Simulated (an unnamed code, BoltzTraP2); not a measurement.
## Strain and the band edges of AgCl

Wanted: volume and shear deformation potentials of AgCl, with elastic constants from the same runs. The cell was relaxed beforehand at this level; its volume lies 13.1 % under that of the starting entry.

Main program and level: unnamed code; DFT LDA, scalar-relativistic, plane waves, PAW.

### Step 1. Set-up

Symmetry: Pm-3m, No. 221, cubic system. Conventional cell: a = 3.277 Å, b = 3.277 Å, c = 3.277 Å, α = 90.00°, β = 90.00°, γ = 90.00°. Nearest to Ag lie 8 Cl at 2.84 Å. Nearest to Cl lie 8 Ag at 2.84 Å. Farther neighbours and most contacts between anions are not listed.

### Step 2. Tight relaxation

The runs that follow take small differences, which need a base closer to rest than an ordinary relaxation gives.

input.yaml

```yaml
crystal:
  lattice:
    - [3.2770693797, 0.0, 0.0]
    - [0.0, 3.2770693797, 0.0]
    - [0.0, 0.0, 3.2770693797]
  atoms:
    - { symbol: Ag, position: [0.0, 0.0, 0.0] }
    - { symbol: Cl, position: [0.5, 0.5, 0.5] }
kpoints:
  mp_grid: { grid: [12, 12, 12] }
hamiltonian:
  xc: lda
scf:
  occupations: { method: fixed }
output:
  forces: true
  stress: true
  eigenvalues: true
relax:
  adjacent_minimum: "off"
  f_tol: 0.001
  max_steps: 60
  cell: { stress_tol: 0.01 }
```

Run with:

```
dft run input.yaml --threads 2 --pin off --max-ram 5120MiB --backend cpu --events-out ev --progress --plain --runs-dir out
```

Numbers of over 12 decimals in the logs are rounded to 6 here.

Output:

```text
Engine: dft, aarch64-unknown-linux-gnu
Pseudopotentials: kind: paw
Pseudopotential: Ag, paw, valence charge 19, recommended cutoff 420 eV (normal), Ag.paw
Pseudopotential: Cl, paw, valence charge 7, recommended cutoff 420 eV (normal), Cl.paw
Functional definition: SPW92
  exchange = slater_x
  correlation = pw_c
Crystal: 2 atoms, lattice volume = 35.193 Å³
Basis set: ecut = 420 eV, 691 PW (Γ)
[...]
--- Relaxed structure (1 steps of the walk, 1 accepted, 1 SCFs on fresh bases) ---
  F+E_penalty+E_count = -8502.67535648 eV   max|allowed force component| = 7.165e-30 eV/Å   (the final SCF, on the basis selected at the relaxed cell)
  cell:  # Å, volume = 35.1931 Å³
    - [3.2770693797, 0.0, 0.0]
    - [0.0, 3.2770693797, 0.0]
    - [0.0, 0.0, 3.2770693797]
  atoms:
    - { symbol: Ag, position: [0.0, 0.0, 0.0] }
    - { symbol: Cl, position: [0.5, 0.5, 0.5] }
[key lines of the parts left out:]
SCF converged after 4 iterations
Free energy (F): -8502.675356 eV
Fermi energy:    10.692303 eV
P = ⅓ Tr σ = -0.0024 GPa (-0.024 kbar)
```

Run time: 2.9 s. Hardware: 2 threads of Arm Neoverse V2, shared host; peak memory 0.33 GiB; 5.5 s of CPU time.

Little changed from the start: no atom moved by 0.005 Å and no cell edge by 0.1 %.

This step gave:

- free energy: -8502.6754 eV
- pressure: -0.002364 GPa
- energy per atom: -4251.3377 eV
- volume per atom: 17.60 Å³
- VBM k: 0, 0, -0.5
- CBM k: 0, 0, 0
- gap on the ground-state mesh: 0.3679 eV
- direct gap on the ground-state mesh: 2.364 eV

### Step 3. Effective masses

Central differences along 13 directions give the curvature at each extremum. Two step lengths are used, which the caption names.

input.yaml, the sections that differ from step 2:

```yaml
scf:
  occupations: { method: gaussian, width: 0.01 }
  n_extra_bands: 8
output:
  eigenvalues: true
  eigenstates:
    kpoints:
      - [0.0, 0.0, 0.0]
      - [0.004172494, 0.0, 0.0]
      - [0.0, 0.004172494, 0.0]
      - [0.0, 0.0, 0.004172494]
      - [0.002950399, 0.002950399, 0.0]
      - [0.002950399, -0.002950399, 0.0]
      - [0.002950399, 0.0, 0.002950399]
      - [0.002950399, 0.0, -0.002950399]
      [... 151 more points cut here ...]
checkpoint:
  read: start.run
  write: ck
  compress: false
  write_wavefunctions: false
  write_every: 100000
# crystal, kpoints, hamiltonian: as in step 2
# relax: removed
```

Output:

```text
[...]
Crystal: 2 atoms, lattice volume = 35.193 Å³
Basis set: ecut = 420 eV, 691 PW (Γ)
Bands: 21, of which v1, the nominal top of the filled ones, is band 13 counted from 1 (12 counted from 0)
Symmetry: 48 space group operations
[...]
k-points: 84 of 1728
[...]
--- Band table (eV; the first three rows and the last of 84) ---
  k-point 0: bands = [... 9 lower, 8.4775, 8.6962, 8.6962, 8.6962, 11.0602, 19.6624, 19.6624, 25.1529, ... 4 higher]
  k-point 1: bands = [... 9 lower, 8.3835, 8.4824, 9.0512, 9.0512, 11.5002, 19.6375, 19.7704, 24.3593, ... 4 higher]
  k-point 2: bands = [... 9 lower, 8.1687, 8.4960, 9.5070, 9.5070, 12.3298, 19.5678, 19.8922, 23.1387, ... 4 higher]
  k-point 83: bands = [... 9 lower, 8.9236, 10.5029, 10.5029, 10.5029, 14.7062, 14.7062, 14.7062, 17.7954, ... 4 higher]
[key lines of the parts left out:]
SCF converged after 2 iterations
Free energy (F): -8502.675356 eV
Fermi energy:    10.876502 eV
```

It took 2.8 s on 2 threads; peak memory 0.32 GiB; 5.3 s of CPU time.

Numbers from this step:

```yaml
gap: 0.3679 eV
least_direct_gap_at_the_extrema: 2.364 eV
```

Principal masses from central differences at 0.008 and 0.03 1/Å; none where several bands meet, where no mass tensor could be fitted or where the gap at the point is too small for a parabola. Band extrema:

| band | point | k1 | k2 | k3 | valleys in the zone | degeneracy | E - E_VBM (eV) | direct gap there (eV) | m1 (m_e) | m2 (m_e) | m3 (m_e) | DOS mass of one valley (m_e) | conductivity mass (m_e) | non-parabolicity (1/eV) |
| --- | --- | --- | --- | --- | --- | --- | --- | --- | --- | --- | --- | --- | --- | --- |
| conduction | Γ | 0 | 0 | 0 | 1 | 1 | 0.3679 | 2.364 | 0.184 | 0.184 | 0.184 | 0.184 | 0.184 | - |
| valence | X | 0 | 0 | -0.5 | 3 | 2 | 0 | 4.69 | - | - | - | - | - | - |
| valence | R | -0.5 | -0.5 | -0.5 | 1 | 3 | -0.1894 | 4.203 | - | - | - | - | - | - |

The refined gap is 0.368 eV, within a few meV of the value on the ground-state mesh.

### Step 4. Strained cell: uniform, +0.5 %

Uniform scaling of the cell gives the volume potentials and the stiffness against it.

The cell differs from the one that the last finished run ended in (a 3.277 → 3.293 Å, b 3.277 → 3.293 Å, c 3.277 → 3.293 Å).

input.yaml

```yaml
crystal:
  lattice:
    - [3.2934547266, 0.0, 0.0]
    - [0.0, 3.2934547266, 0.0]
    - [0.0, 0.0, 3.2934547266]
  atoms:
    - { symbol: Ag, position: [0.0, 0.0, 0.0] }
    - { symbol: Cl, position: [0.5, 0.5, 0.5] }
kpoints:
  mp_grid: { grid: [8, 8, 8] }
hamiltonian:
  xc: lda
scf:
  occupations: { method: gaussian, width: 0.01 }
  n_extra_bands: 7
output:
  forces: true
  stress: true
  eigenvalues: true
  eigenstates:
    kpoints: [[0.0, 0.0, 0.0], [0.0, 0.0, 0.5], [0.0, 0.5, 0.0], [0.5, 0.0, 0.0]]
  write_potential: true
  volumetric_format: npy
```

Output:

```text
[...]
Crystal: 2 atoms, lattice volume = 35.724 Å³
Basis set: ecut = 420 eV, 739 PW (Γ)
Bands: 20, of which v1, the nominal top of the filled ones, is band 13 counted from 1 (12 counted from 0)
Symmetry: 48 space group operations
[...]
k-points: 35 of 512
[...]
k-point 0: bands = [... 9 lower, 8.2298, 8.4577, 8.4577, 8.4577, 10.7508, 19.3938, 19.3938, 24.7341, ... 3 higher]
  k-point 1: bands = [... 9 lower, 7.9757, 8.2403, 9.0210, 9.0210, 11.5868, 19.3451, 19.5726, 23.3963, ... 3 higher]
  k-point 2: bands = [... 9 lower, 8.0960, 8.2655, 9.6751, 9.6751, 12.8558, 19.1538, 19.2199, 21.6950, ... 3 higher]
  k-point 34: bands = [... 9 lower, 8.6617, 10.2105, 10.2105, 10.2105, 14.4711, 14.4711, 14.4711, 17.4235, ... 3 higher]
[key lines of the parts left out:]
SCF converged after 7 iterations
Free energy (F): -8502.673008 eV
Fermi energy:    10.575085 eV
P = ⅓ Tr σ = -1.1274 GPa (-11.274 kbar)
```

The job ended after 1.1 s (2 threads; peak memory 0.28 GiB; 1.9 s of CPU time).

From the run's Fermi level; bands 1 to 13 are filled. Levels at the listed points:

| k1 | k2 | k3 | band 11 (eV) | band 12 (eV) | band 13 (eV) | band 14 (eV) | band 15 (eV) | band 16 (eV) |
| --- | --- | --- | --- | --- | --- | --- | --- | --- |
| 0 | 0 | 0 | -2.117 | -2.117 | -2.117 | 0.1758 | 8.819 | 8.819 |
| 0 | 0 | 0.5 | -1.875 | -0.1763 | -0.1763 | 4.504 | 5.728 | 8.449 |
| 0 | 0.5 | 0 | -1.875 | -0.1763 | -0.1763 | 4.504 | 5.728 | 8.449 |
| 0.5 | 0 | 0 | -1.875 | -0.1763 | -0.1763 | 4.504 | 5.728 | 8.449 |

The pressure is -1.13 GPa.

The run ends at a pressure of -1.13 GPa.

### Step 5. Strained cell: uniform, -0.5 %

The same strain reversed: the difference of the two runs gives the linear term.

The cell differs from the one that the last finished run ended in (a 3.293 → 3.261 Å, b 3.293 → 3.261 Å, c 3.293 → 3.261 Å).

input.yaml, as its differences from that of step 4:

```diff
@@ -2,5 +2,5 @@
   lattice:
-    - [3.2934547266, 0.0, 0.0]
-    - [0.0, 3.2934547266, 0.0]
-    - [0.0, 0.0, 3.2934547266]
+    - [3.2606840328, 0.0, 0.0]
+    - [0.0, 3.2606840328, 0.0]
+    - [0.0, 0.0, 3.2606840328]
   atoms:
```

Output:

```text
[...]
Crystal: 2 atoms, lattice volume = 34.668 Å³
Basis set: ecut = 420 eV, 691 PW (Γ)
Bands: 20, of which v1, the nominal top of the filled ones, is band 13 counted from 1 (12 counted from 0)
Symmetry: 48 space group operations
[...]
k-points: 35 of 512
[...]
k-point 0: bands = [... 9 lower, 8.7291, 8.9411, 8.9411, 8.9411, 11.3776, 19.9366, 19.9366, 25.5801, ... 3 higher]
  k-point 1: bands = [... 9 lower, 8.4574, 8.7404, 9.5413, 9.5413, 12.2244, 19.8757, 20.1524, 24.1109, ... 3 higher]
  k-point 2: bands = [... 9 lower, 8.5868, 8.7676, 10.2285, 10.2285, 13.5088, 19.7204, 19.8401, 22.3299, ... 3 higher]
  k-point 34: bands = [... 9 lower, 9.1899, 10.8019, 10.8019, 10.8019, 14.9460, 14.9460, 14.9460, 18.1744, ... 3 higher]
[key lines of the parts left out:]
SCF converged after 7 iterations
Free energy (F): -8502.672923 eV
Fermi energy:    11.185515 eV
P = ⅓ Tr σ = 1.2267 GPa (12.267 kbar)
```

Elapsed: 1.1 s, on 2 threads; peak memory 0.28 GiB; 1.9 s of CPU time.

From the run's Fermi level; bands 1 to 13 are filled. Levels at the listed points:

| k1 | k2 | k3 | band 11 (eV) | band 12 (eV) | band 13 (eV) | band 14 (eV) | band 15 (eV) | band 16 (eV) |
| --- | --- | --- | --- | --- | --- | --- | --- | --- |
| 0 | 0 | 0 | -2.244 | -2.244 | -2.244 | 0.1921 | 8.751 | 8.751 |
| 0 | 0 | 0.5 | -1.958 | -0.1926 | -0.1926 | 4.506 | 5.871 | 8.295 |
| 0 | 0.5 | 0 | -1.958 | -0.1926 | -0.1926 | 4.506 | 5.871 | 8.295 |
| 0.5 | 0 | 0 | -1.958 | -0.1926 | -0.1926 | 4.506 | 5.871 | 8.295 |

The pressure is 1.23 GPa.

The run ends at a pressure of 1.23 GPa.

### Step 6. Strained cell: along z, +0.5 %

A stretch along z lowers the symmetry: it can split degenerate edges and shift valleys on the z axis against those on x and y.

The cell differs from the one that the last finished run ended in (a 3.261 → 3.277 Å, b 3.261 → 3.277 Å, c 3.261 → 3.293 Å).

input.yaml, as its differences from that of step 5:

```diff
@@ -2,5 +2,5 @@
   lattice:
-    - [3.2606840328, 0.0, 0.0]
-    - [0.0, 3.2606840328, 0.0]
-    - [0.0, 0.0, 3.2606840328]
+    - [3.2770693797, 0.0, 0.0]
+    - [0.0, 3.2770693797, 0.0]
+    - [0.0, 0.0, 3.2934547266]
   atoms:
```

Output:

```text
[...]
Crystal: 2 atoms, lattice volume = 35.369 Å³
Basis set: ecut = 420 eV, 723 PW (Γ)
Bands: 20, of which v1, the nominal top of the filled ones, is band 13 counted from 1 (12 counted from 0)
Symmetry: 16 space group operations
[...]
k-points: 75 of 512
[...]
k-point 0: bands = [... 9 lower, 8.3999, 8.5785, 8.6360, 8.6360, 10.9562, 19.5597, 19.5856, 24.9536, ... 3 higher]
  k-point 1: bands = [... 9 lower, 8.1195, 8.4103, 9.2020, 9.2020, 11.7944, 19.5312, 19.7370, 23.6449, ... 3 higher]
  k-point 2: bands = [... 9 lower, 8.2515, 8.4354, 9.8651, 9.8651, 13.0786, 19.3432, 19.3924, 21.9203, ... 3 higher]
  k-point 74: bands = [... 9 lower, 8.8412, 10.4005, 10.4005, 10.4137, 14.6245, 14.6245, 14.6337, 17.6710, ... 3 higher]
[key lines of the parts left out:]
SCF converged after 7 iterations
Free energy (F): -8502.674585 eV
Fermi energy:    10.777986 eV
P = ⅓ Tr σ = -0.3851 GPa (-3.851 kbar)
```

Run time: 2.3 s. Hardware: 2 threads; peak memory 0.32 GiB.

From the run's Fermi level; bands 1 to 13 are filled. Levels at the listed points:

```csv
k1,k2,k3,band 11 (eV),band 12 (eV),band 13 (eV),band 14 (eV),band 15 (eV),band 16 (eV)
0,0,0,-2.2,-2.142,-2.142,0.1783,8.782,8.808
0,0,0.5,-1.921,-0.1784,-0.1784,4.523,5.76,8.399
0,0.5,0,-1.895,-0.1905,-0.1823,4.492,5.778,8.396
0.5,0,0,-1.895,-0.1905,-0.1823,4.492,5.778,8.396
```

At this level the gap is 0.36 eV on the k-mesh of the self-consistent run, which can miss the band edges.

### Step 7. Strained cell: along z, -0.5 %

The same strain reversed: the difference of the two runs gives the linear term.

The cell differs from the one that the last finished run ended in (c 3.293 → 3.261 Å).

input.yaml, as its differences from that of step 6:

```diff
@@ -4,3 +4,3 @@
     - [0.0, 3.2770693797, 0.0]
-    - [0.0, 0.0, 3.2934547266]
+    - [0.0, 0.0, 3.2606840328]
   atoms:
```

Output:

```text
[...]
Crystal: 2 atoms, lattice volume = 35.017 Å³
Basis set: ecut = 420 eV, 691 PW (Γ)
Bands: 20, of which v1, the nominal top of the filled ones, is band 13 counted from 1 (12 counted from 0)
Symmetry: 16 space group operations
[...]
k-points: 75 of 512
[...]
k-point 0: bands = [... 9 lower, 8.5637, 8.7583, 8.7583, 8.8172, 11.1652, 19.7405, 19.7667, 25.2644, ... 3 higher]
  k-point 1: bands = [... 9 lower, 8.3101, 8.5664, 9.3560, 9.3560, 12.0096, 19.6854, 19.9846, 23.8581, ... 3 higher]
  k-point 2: bands = [... 9 lower, 8.4275, 8.5938, 10.0336, 10.0336, 13.2788, 19.5444, 19.6469, 22.1003, ... 3 higher]
  k-point 74: bands = [... 9 lower, 9.0174, 10.5929, 10.6065, 10.6065, 14.7799, 14.7889, 14.7889, 17.9213, ... 3 higher]
[key lines of the parts left out:]
SCF converged after 7 iterations
Free energy (F): -8502.674579 eV
Fermi energy:    10.982332 eV
P = ⅓ Tr σ = 0.3988 GPa (3.988 kbar)
```

Run time: 1.9 s. Hardware: 2 threads; peak memory 0.32 GiB; 3.5 s of CPU time.

From the run's Fermi level; bands 1 to 13 are filled. Levels at the listed points:

```csv
k1,k2,k3,band 11 (eV),band 12 (eV),band 13 (eV),band 14 (eV),band 15 (eV),band 16 (eV)
0,0,0,-2.224,-2.224,-2.165,0.1828,8.758,8.784
0,0,0.5,-1.915,-0.1956,-0.1956,4.481,5.831,8.342
0,0.5,0,-1.942,-0.1916,-0.183,4.513,5.813,8.347
0.5,0,0,-1.942,-0.1916,-0.183,4.513,5.813,8.347
```

The run ends at a pressure of 0.40 GPa.

### Step 8. Strained cell: shear along [111], +0.5 %

A shear along [111] gives the trigonal potential and C44.

The cell differs from the one that the last finished run ended in (c 3.261 → 3.277 Å, α 90.0 → 89.4°, β 90.0 → 89.4°, γ 90.0 → 89.4°).

input.yaml, as its differences from that of step 7:

```diff
@@ -2,5 +2,5 @@
   lattice:
-    - [3.2770693797, 0.0, 0.0]
-    - [0.0, 3.2770693797, 0.0]
-    - [0.0, 0.0, 3.2606840328]
+    - [3.2770693797, 0.0163853469, 0.0163853469]
+    - [0.0163853469, 3.2770693797, 0.0163853469]
+    - [0.0163853469, 0.0163853469, 3.2770693797]
   atoms:
```

Output:

```text
[...]
Crystal: 2 atoms, lattice volume = 35.190 Å³
Basis set: ecut = 420 eV, 715 PW (Γ)
Bands: 20, of which v1, the nominal top of the filled ones, is band 13 counted from 1 (12 counted from 0)
Symmetry: 12 space group operations
[...]
k-points: 65 of 512
[...]
k-point 0: bands = [... 9 lower, 8.4932, 8.6713, 8.6713, 8.7498, 11.0637, 19.6654, 19.6654, 24.9840, ... 3 higher]
  k-point 1: bands = [... 9 lower, 8.2149, 8.4892, 9.2768, 9.2831, 11.9049, 19.6103, 19.8615, 23.7144, ... 3 higher]
  k-point 2: bands = [... 9 lower, 8.3399, 8.5157, 9.9347, 9.9659, 13.1821, 19.4687, 19.4915, 22.0074, ... 3 higher]
  k-point 64: bands = [... 9 lower, 8.9241, 10.4497, 10.5324, 10.5324, 14.6136, 14.7565, 14.7565, 17.8011, ... 3 higher]
[key lines of the parts left out:]
SCF converged after 7 iterations
Free energy (F): -8502.675355 eV
Fermi energy:    10.898092 eV
P = ⅓ Tr σ = 0.0159 GPa (0.159 kbar)
```

Elapsed: 1.7 s, on 2 threads; peak memory 0.31 GiB; 3.1 s of CPU time.

From the run's Fermi level; bands 1 to 13 are filled. Levels at the listed points:

```
 k1   k2   k3  band 11 (eV)  band 12 (eV)  band 13 (eV)  band 14 (eV)  band 15 (eV)  band 16 (eV)
  0    0    0        -2.227        -2.227        -2.148        0.1656         8.767         8.767
  0    0  0.5        -1.934       -0.2418       -0.1659         4.484         5.782         8.347
  0  0.5    0        -1.934       -0.2418       -0.1659         4.484         5.782         8.347
0.5    0    0        -1.934       -0.2418       -0.1659         4.484         5.782         8.347
```

The run ends at a pressure of 0.02 GPa.

(Part 1 of 2 ends here.)

[Launcher and loader lines and one remark on files are left out of these logs.]

[Logs are printed without paths, hosts, clocks, repeated set-up lines and the standing remarks that a program may print on its own settings, such as how far it seeks lower states.]

[Hosts, paths, dates, database ids (printed as entryN), source tags and the programs' standing remarks are cut or masked in the printed files.]
